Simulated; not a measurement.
# V_Cl (−1) in a 40-atom cell of ThCl4 (I4_1/amd), part 2 of 2

How does the lattice of ThCl4 (I4_1/amd) respond to V_Cl at charge −1, and which states lie at the filling edge? The model is a cell of 40 host atoms with 1 Cl taken out.

Plane-wave PAW DFT, PBEsol; relaxation and single points of a defect supercell at fixed charge in a uniform background.

So far: The starting structure; Relaxing the atoms, PBEsol.

## (3) Single point on the relaxed structure

Level of this step: plane-wave PAW DFT, PBEsol; single point of a charged defect supercell on the structure relaxed with PBEsol.

Defect states can disperse in a cell of this size, so the energy is taken again at a 2×2×2 shifted mesh, on the relaxed structure. This run also reports how far each state near the gap is spread, and the spin density at the nuclei.

The sampling is now a 2×2×2 shifted mesh.

Input file qm1_M2.point/input.yaml:

```yaml
crystal:
  checkpoint: "../qm1_M2.relax.run"
  host: checkpoint
total_charge: -1
basis:
  ecutwfc: 420
  xc_grid: 2
hamiltonian:
  xc: pbesol
kpoints:
  mp_grid: { grid: [2, 2, 2], shift: [0.5, 0.5, 0.5] }
magnetization:
  spin_polarized: true
  initial_magnetization: 2
  spin_locking: { lock_magnetization: hard }
scf:
  occupations: { method: fermi_dirac, width: 0.01 }
  max_iter: 60
output:
  forces: true
  eigenvalues: true
  charged_corrections:
    epsilon: [4.06, 4.06, 3.65]
    static_epsilon: [11.69, 11.69, 6.61]
    defect_position: [0.620679, 0.30619, 0.69381]
  eigenstates: { localisation: true }
  populations: true
  efg: {}
  band_densities: [{ bands: [v1, v1] }, { bands: [c1, c1] }]
  write_density: true
  write_potential: true
  volumetric_format: npy
checkpoint:
  read: "../qm1_M2.relax.run"
  write: "../qm1_M2.point.run"
  compress: false
  write_wavefunctions: false
  write_every: 100000
```

The run is started by

```
dft run input.yaml --threads 4 --pin off --max-ram 7536MiB --backend cpu --events-out ev --progress --plain --runs-dir out
```

Numbers of over 12 decimals in the logs are rounded to 6 here.

Output:

```text
[...]
crystal.checkpoint: the structure is that of <dir>, a `relax` run, at its step 6: its result, under pbesol at a charge of -1 e; 39 atoms read, 0 with a starting moment; crystal.structure_sha256 for this input is
Th: projections on atomic orbitals take those of the free atom [Xe 4f14 5d10] 5f0 6s2 6p6 6d2 7s2, of charge +0.00 (hamiltonian.pseudopotentials.projection_atoms); [...]
Th: output.efg is read without spin–orbit coupling, which moves field gradients at and beside such atoms by some per cent and up to a factor of two; PAW files take it under magnetization.noncollinear and magnetization.spin_orbit
[...]
Crystal: 39 atoms, lattice volume = 1070.020 Å³
Basis set: ecut = 420 eV, 20853 PW (Γ), exchange–correlation on 160×160×160 points (8 copies of the dense FFT grid, shifted against one another)
Bands: 197, of which v1, the nominal top of the filled ones, is band 157 counted from 1 (156 counted from 0)
Symmetry: 1 space group operations
[...]
k-points: 4 of 8 (time reversal used)
[...]
Stability of the state it starts from, as read at its close in the collinear treatment: not read negative (Ritz values of 1 − χ₀K, real part plus size of imaginary part, from 0.95 to 0.98, by its mixing steps under no symmetry); [...]
Starting moments: Σ|m| = 2 μB on 39 of 39 sites; this step starts from the density that it was given
[...]
iter 1 solved again at ethr=8.93e-6 eV; its pass at ethr=3.10e-3 eV (dr2=2.80e-2 eV) is discarded
SCF iter   1: F=—  HF=-137408.927419 eV  |F-HF|=—  |Δ(HF+E_count)|=         —  Δρ=1.72e-3 (↑1.72e-3 ↓8.73e-5)  dr2=2.23e-2  dr2_m=7.18e-3  M=2.000 μB ∫|m|=2.132 μB  β_m=0.30  ethr=8.93e-6  ⟨swp⟩=3.6  Hψ=9798  notcnv=0
[...]
spin=Collinear: Kerker preconditioning applied to the charge; magnetization (m = ρ↑ − ρ↓) channel mixes plain (no charge-response kernel on spin).
SCF iter   2: F=—  HF=-137408.928361 eV  |F-HF|=—  |Δ(HF+E_count)|=   9.42e-4  Δρ=1.21e-3 (↑1.21e-3 ↓7.44e-5)  dr2=7.81e-3  dr2_m=3.65e-3  M=2.000 μB ∫|m|=2.132 μB  β_m=0.53  ethr=7.12e-6  ⟨swp⟩=7.6  Hψ=2175  notcnv=0
[...]
SCF iter  20: F=-137408.931852 eV  HF=-137408.931852 eV  |F-HF|=2.33e-10  |Δ(HF+E_count)|=  2.91e-11  Δρ=1.58e-7 (↑1.58e-7 ↓6.40e-8)  dr2=8.52e-10  dr2_m=6.02e-11  M=2.000 μB ∫|m|=2.132 μB  ethr=1.68e-12  ⟨swp⟩=7.4  Hψ=7593  notcnv=0
SCF 1 converged in 20 iterations: F = -137408.931852 eV  dr2 = 8.52e-10
[...]
SCF converged after 20 iterations
[...]
Magnetization: 2.0000 μB (158.0000 up, 156.0000 down)
Absolute magnetization: 2.1315 μB (∫|ρ↑−ρ↓|, with the PAW one-centre terms)
[...]
Per-site moments (μB) at R_I (Å): [(0.106913, 1.119537), (0.102638, 1.112652), (0.105803, 1.119509), [... 36 left out ...]
Free energy (F): -137408.931852 eV
[...]
Internal energy: -137408.914941 eV  (E = F + TS)
E sigma→0 (E₀):  -137408.923396 eV
Entropy (-TS):   -0.016911 eV (-0.434 meV/atom)
Fermi energy:    7.954837 (↑ 7.954837, ↓ 5.932697) eV
[...]
--- Forces (eV/Å), atoms counted from 1 ---
  atom   1  Th     0.05222267     0.00250594    -0.01123857
  atom   2  Th    -0.00754487     0.01851821    -0.00017301
  [... 1 atom left out ...]
  atom   4  Th     0.00516457    -0.02381030     0.03484676
  [... 2 atoms left out ...]
  atom   7  Th    -0.00164790    -0.05039214     0.02738392
  [... 4 atoms left out ...]
  atom  12  Cl     0.00716708     0.01233645     0.02860223
  [... 2 atoms left out ...]
  atom  15  Cl    -0.00741549     0.00096406     0.01614953
  [... 2 atoms left out ...]
  atom  18  Cl    -0.01429304     0.00282993    -0.03919259
  [... 4 atoms left out ...]
  atom  23  Cl     0.00104141     0.00471893    -0.01188172
  [... 5 atoms left out ...]
  atom  29  Cl     0.01682939     0.00285753    -0.03990733
  [... 5 atoms left out ...]
  atom  35  Cl    -0.00057508     0.00215567     0.00679962
  [... 1 atom left out ...]
  atom  37  Cl    -0.00856949     0.01258343     0.02961590
  atom  38  Cl     0.00801179    -0.00169517     0.01726734
  [... 1 atom left out ...]
  max |Σ_I F_I| component: 9.14e-6 eV/Å
--- PAW observables at the nuclei: V_zz in 10²¹ V/m², potentials from the cell's mean, atoms counted from 1 ---
  [... 6 lines on atoms farther from the defect left out ...]
  atom   4  Th V_zz =   +18.693161   η = 0.0305   by run symmetry: allowed
            electrostatic potential = -20409.289722 V   contact ρ = 31035224.147005 e/Å³   contact ρ_s (e/Å³): all electrons +1.738808, valence +3.659603
  [... 4 lines on atoms farther from the defect left out ...]
  atom   7  Th V_zz =   +23.690047   η = 0.2549   by run symmetry: allowed
[...]
atom  12  Cl V_zz =    +4.905942   η = 0.1562   by run symmetry: allowed
[...]
atom  15  Cl V_zz =    +5.286109   η = 0.3247   by run symmetry: allowed
[...]
atom  18  Cl V_zz =    +5.104050   η = 0.2767   by run symmetry: allowed
[...]
atom  23  Cl V_zz =    +5.480813   η = 0.2371   by run symmetry: allowed
[...]
atom  29  Cl V_zz =    +5.090104   η = 0.2783   by run symmetry: allowed
[...]
atom  35  Cl V_zz =    +5.427362   η = 0.3964   by run symmetry: allowed
[...]
atom  37  Cl V_zz =    +4.912599   η = 0.1418   by run symmetry: allowed
[...]
atom  38  Cl V_zz =    +5.280769   η = 0.3216   by run symmetry: allowed
[...]
F Makov-Payne    = n/a  (the rows are of the electrons' constant alone; dft place-levels tells what screens the charge)
[...]
--- Band table (eV; the first three rows and the last of 8) ---
[...]
[... further k-points left out ...]
--- Löwdin populations: 39 sites ---
  site symbol       q [e]    m [muB]
     0     Th     11.2792     0.1577
     1     Th     11.2714     0.1535
  [... 1 atom left out ...]
     3     Th     11.3545     0.4380
  [... 2 atoms left out ...]
     6     Th     11.3188     0.5408
  [... 4 atoms left out ...]
    11     Cl      7.1766    -0.0033
  [... 2 atoms left out ...]
    14     Cl      7.1823    -0.0033
  [... 2 atoms left out ...]
    17     Cl      7.1875    -0.0021
  [... 4 atoms left out ...]
    22     Cl      7.1460    -0.0003
  [... 5 atoms left out ...]
    28     Cl      7.1871    -0.0021
  [... 5 atoms left out ...]
    34     Cl      7.1868    -0.0011
  [... 1 atom left out ...]
    36     Cl      7.1767    -0.0034
    37     Cl      7.1825    -0.0033
  [... 1 atom left out ...]
  spilling = 0.003483 (of n_electrons = 314.000000)
--- Band densities, each state counted as filled ---
  window                                       electrons  max residual (eV)  cut levels
  bands: [v1, v1]                    1.000000 + 1.000000             1.3e-4           0
  bands: [c1, c1]                    1.000000 + 1.000000             1.0e-4           0
```

Elapsed: 3.6 min, on 4 threads of Arm Neoverse V1, shared host; peak memory 4.3 GiB.

In the SCF lines HF is the Harris–Foulkes energy and dr2 the Hartree energy of the density residual, in eV; the loop may stop once dr2 is under the threshold and the program's other checks hold. Hψ counts applications of the Hamiltonian.

Under PBEsol at a 2×2×2 shifted mesh the largest force component on this structure is 0.05 eV/Å.

From eigenstates.tsv, first k-point; energies on the run's zero. The participation number counts the atoms that a state is spread over, of 39; bands count from 0.

| spin | band | energy (eV) | occupation | participation | largest share on | share |
| --- | --- | --- | --- | --- | --- | --- |
| down | 150 | 3.538 | 1.00 | 27.5 | Cl32 | 0.06 |
| down | 151 | 3.589 | 1.00 | 25.4 | Cl38 | 0.07 |
| down | 152 | 3.611 | 1.00 | 22.3 | Cl26 | 0.10 |
| down | 153 | 3.622 | 1.00 | 26.8 | Cl11 | 0.07 |
| down | 154 | 3.652 | 1.00 | 27.1 | Cl21 | 0.07 |
| down | 155 | 3.853 | 1.00 | 26.6 | Cl21 | 0.08 |
| down | 156 | 8.031 | 0.00 | 12.7 | Th6 | 0.14 |
| down | 157 | 8.049 | 0.00 | 10.5 | Th3 | 0.15 |
| down | 158 | 8.060 | 0.00 | 10.0 | Th3 | 0.15 |
| down | 159 | 8.070 | 0.00 | 9.9 | Th5 | 0.15 |
| down | 160 | 8.077 | 0.00 | 10.1 | Th6 | 0.18 |
| up | 152 | 3.606 | 1.00 | 22.5 | Cl26 | 0.10 |
| up | 153 | 3.616 | 1.00 | 25.8 | Cl11 | 0.08 |
| up | 154 | 3.647 | 1.00 | 27.1 | Cl21 | 0.07 |
| up | 155 | 3.849 | 1.00 | 26.5 | Cl21 | 0.08 |
| up | 156 | 7.552 | 1.00 | 5.2 | Th7 | 0.35 |
| up | 157 | 7.946 | 0.70 | 12.6 | Th5 | 0.12 |
| up | 158 | 7.975 | 0.12 | 10.6 | Th2 | 0.14 |
| up | 159 | 7.976 | 0.10 | 9.8 | Th5 | 0.17 |
| up | 160 | 8.003 | 0.01 | 11.3 | Th6 | 0.15 |
| up | 161 | 8.012 | 0.00 | 10.8 | Th3 | 0.15 |
| up | 162 | 8.018 | 0.00 | 10.2 | Th8 | 0.15 |

Löwdin populations of the atoms near the centre, and their excess over far atoms of the same element, which can also hold differences between inequivalent host sites (the log counts sites from 0):

| atom | distance from the centre (Å) | electrons | excess |
| --- | --- | --- | --- |
| Th7 | 2.71 | 11.319 | 0.046 |
| Cl23 | 2.99 | 7.146 | -0.034 |
| Cl35 | 3.00 | 7.187 | 0.007 |
| Th4 | 3.01 | 11.355 | 0.081 |
| Cl18 | 3.36 | 7.188 | 0.007 |
| Cl29 | 3.36 | 7.187 | 0.007 |
| Cl12 | 3.41 | 7.177 | -0.004 |
| Cl37 | 3.42 | 7.177 | -0.004 |

The largest moments in the atoms' spheres: Th7 0.23, Th4 0.16, Th5 0.12, Th1 0.11, Th8 0.11, Th3 0.11 μB.

Isotropic hyperfine couplings from the contact spin densities (Fermi contact term with core polarisation, no dipolar part), the largest:

| atom | isotope | distance from the centre (Å) | contact spin density (e/Å³) | A (MHz) |
| --- | --- | --- | --- | --- |
| Th7 | 229Th | 2.71 | 4.61 | 49.2 |
| Th4 | 229Th | 3.01 | 1.74 | 18.6 |
| Th5 | 229Th | 5.76 | 0.959 | 10.2 |
| Th8 | 229Th | 5.51 | 0.472 | 5.0 |
| Th6 | 229Th | 5.51 | 0.447 | 4.8 |
| Th1 | 229Th | 5.17 | 0.333 | 3.5 |
| Cl33 | 35Cl | 5.30 | 0.0889 | 2.9 |
| Th3 | 229Th | 5.17 | 0.237 | 2.5 |
| Cl23 | 35Cl | 2.99 | -0.0618 | -2.0 |
| Cl26 | 35Cl | 5.18 | 0.0374 | 1.2 |

Spin density in the bc plane at fractional x = 0.621, through the centre, with atoms of Th and Cl within 0.45 Å of it.

Ten even steps from '_' (-0.002 e/Å³) to '@' (0.059 e/Å³), each cell a mean:
```
________________________________________________________________
________________________________________________________________
________________________________________________________________
________________________________________________________________
________________........________________________________________
______________....::::::....____________________________________
______________..::::------::..__________________________________
______________..::--==++++==::..________________________________
______________..::--++####**==::..______________________________
________________..--++##@@%%++::..______________________________
__________________..--++%%%%++::________________________________
____________________....--==::__________________________________
__..::....____________________::====::..________________________
__::++++--..________________..--++++--..________________________
..::==@@@@++::..______________....::....________________________
__..::==%%##--..________________________________________________
______..::--++--..______________________________________________
__________....::..______________________________________________
________________________________________________________________
________________________________________________________________
________________________________________________________________
________________________________________________________________
________________________________________________________________
________________________________________________________________
```
Columns run along b (11.3 Å), rows up along c (11.9 Å). Atoms in or near the plane, at fractional coordinates: Th at (0.13, 0.37), Cl at (0.96, 0.86).

Electrostatic potential energy in the bc plane at fractional x = 0.621, through the centre, with atoms of Th and Cl within 0.45 Å of it. With pseudopotentials it is smooth inside the atoms' cores, unlike the true potential.

Ten even steps from '0' (-35 eV) to '9' (11 eV), each cell a mean:
```
99999999999999999999889999998899
99999999999999999999888899985347
58999999999998655799988888883000
06999999999999620268987777886100
25899999999999862148988766678741
78999999999999997678998876678888
99999999999999999999999887778899
99999999999999999999999987778999
99999999999999999999999986336899
99999999999999999999999997412689
99999999999888889999999999865689
87788999999877778889999999998888
64235789999886666788999999999988
51000268999887666788999999999998
62000015888767777788999999999998
85100002787423688888999999999998
88631003688631378999987789999988
99886556789976679999973247999999
99999888889999999999984003799999
99999998889999999999998533799999
99999999888999999999999988899999
99999999988999999999999999999999
99999999999999999999999999999999
99999999999999999999999999999999
```
Columns run along b (11.3 Å; values clipped at the 3rd and 97th percentile), rows up along c (11.9 Å). Atoms in or near the plane, at fractional coordinates: Th at (0.13, 0.37), Cl at (0.96, 0.86).

Valence density in the bc plane at fractional x = 0.621, through the centre, with atoms of Th and Cl within 0.45 Å of it. It is the smooth field of the valence electrons, not physical close to the nuclei.

Values in e/Å³, 13 rows by 16 columns, each cell a mean:
```
0.1 0.0 0.0 0.0 0.0 0.0 0.1 0.2 0.1 0.2 0.3 0.2 0.1 0.3 0.7 0.5
0.9 0.1 0.0 0.0 0.0 0.0 0.2 1.0 1.0 0.3 0.2 0.3 0.2 0.3 1.4 1.1
1.1 0.2 0.0 0.0 0.0 0.0 0.1 0.6 1.3 0.8 0.2 0.2 0.4 0.2 0.5 1.1
0.1 0.1 0.0 0.0 0.0 0.0 0.0 0.1 0.2 0.2 0.1 0.1 0.3 0.3 0.1 0.1
0.0 0.0 0.0 0.0 0.0 0.0 0.0 0.0 0.0 0.0 0.0 0.1 0.6 1.2 0.6 0.1
0.1 0.1 0.0 0.0 0.0 0.1 0.1 0.1 0.1 0.1 0.0 0.0 0.2 1.0 1.1 0.3
0.4 0.5 0.2 0.1 0.1 0.1 0.2 0.4 0.4 0.3 0.1 0.0 0.0 0.1 0.2 0.2
0.8 1.3 1.1 0.5 0.2 0.4 0.4 0.4 0.3 0.2 0.1 0.0 0.0 0.0 0.1 0.1
0.3 1.1 1.2 1.2 0.3 0.8 1.4 0.7 0.2 0.1 0.2 0.2 0.1 0.1 0.2 0.3
0.2 0.2 0.5 0.5 0.2 0.2 0.7 0.7 0.2 0.1 0.4 1.3 0.9 0.2 0.1 0.2
0.1 0.0 0.1 0.2 0.3 0.1 0.1 0.1 0.1 0.0 0.1 0.8 1.3 0.5 0.1 0.0
0.0 0.0 0.0 0.1 0.3 0.3 0.1 0.0 0.0 0.0 0.0 0.1 0.2 0.2 0.0 0.0
0.0 0.0 0.0 0.0 0.1 0.1 0.1 0.0 0.0 0.1 0.2 0.1 0.0 0.1 0.1 0.0
```
Columns run along b (11.3 Å), rows up along c (11.9 Å). Atoms in or near the plane, at fractional coordinates: Th at (0.13, 0.37), Cl at (0.96, 0.86).

From the caveats of place-levels on the PBEsol run of this state at a 2×2×2 shifted mesh, each cut to its opening words:

- charge −1 (2 μB): it parts from the run at its places by a charge that spreads by about 4.5 Å along one vector (1.6 Å or more is wide), by its potential at epsilon [4.06, 4.06, [...]
- charge −1 (2 μB): a band-filling correction moves a carrier to the host's band edge, which changes its energy by -0.251 eV
- charge −1 (2 μB): the far atoms show a dipole or second moment of the defect's charge, for which the correction takes or leaves out 0.387 eV: further moments aren't read, and [...]
- charge −1 (2 μB): its displacements don't fall off away from the defect: farther atoms stand 0.087 Å off the host's places

## (4) Summary of results

| Item | Value |
| --- | --- |
| charge | −1 |
| total moment | 2.00 μB, locked in the input |
| energy gained in the first finished relaxation of this state as set up | 0.79 eV, from the randomly displaced start |
| largest displacement from the ideal sites | 0.27 Å |
| atoms nearest to the centre | Th 2.71, Cl 2.99, Cl 3.00, Th 3.01, Cl 3.36, Cl 3.36, Cl 3.41, Cl 3.42 Å |
| states at the filling edge | filled in part |

In words: At charge −1 the cell relaxes by 0.79 eV from its start (a figure that depends in part on that start) in its first finished relaxation; after the last one (PBEsol) atoms stand up to 0.27 Å from the ideal sites. place-levels (PBEsol) holds charge −1 at 2 μB (lowest) and 0 μB (0.12 eV over the lowest), and puts (0/−1) at 3.72 eV (with band filling) above the valence top, with a gap of 3.72 eV. The energy fell by 0.789 eV from the randomly displaced start; against the sites as typed, Cl12 ends farthest off, by 0.27 Å, once the mean shift is taken out. Against a neutral run at the same places, place-levels reads the difference in charge as wide (4.51 Å where it is widest against the cell, wide from 1.62 Å); the carrier so read can be that of either run. Under PBEsol at a 2×2×2 shifted mesh, some levels at the filling edge are filled in part, under a smearing of 0.01 eV. Under PBEsol at a 2×2×2 shifted mesh, the place-levels run that reads this state adds a band-filling term of -0.25 eV, which it does where it finds carriers beyond a band edge of the host. Under PBEsol the spin or a carrier reads as spread out; as far as it is, those hyperfine couplings shrink as the cell grows and aren't those of a centre alone. Keep in mind: PBEsol makes the gap too small and tends to spread out bound carriers; spin–orbit coupling, which can matter with heavy atoms, is left out.

[Logs are printed without paths, hosts, clocks, repeated set-up lines and the standing remarks that a program may print on its own settings, such as how far it seeks lower states.]

[Hosts, paths, dates, database ids (printed as entryN), source tags and the programs' standing remarks are cut or masked in the printed files.]

[A defect's name tells the site on which it was built; relaxed atoms can leave that site.]

[For some hosts the program warned that the k-mesh of the response run may be too coarse for force constants and the static dielectric constant; such warnings are not shown here.]
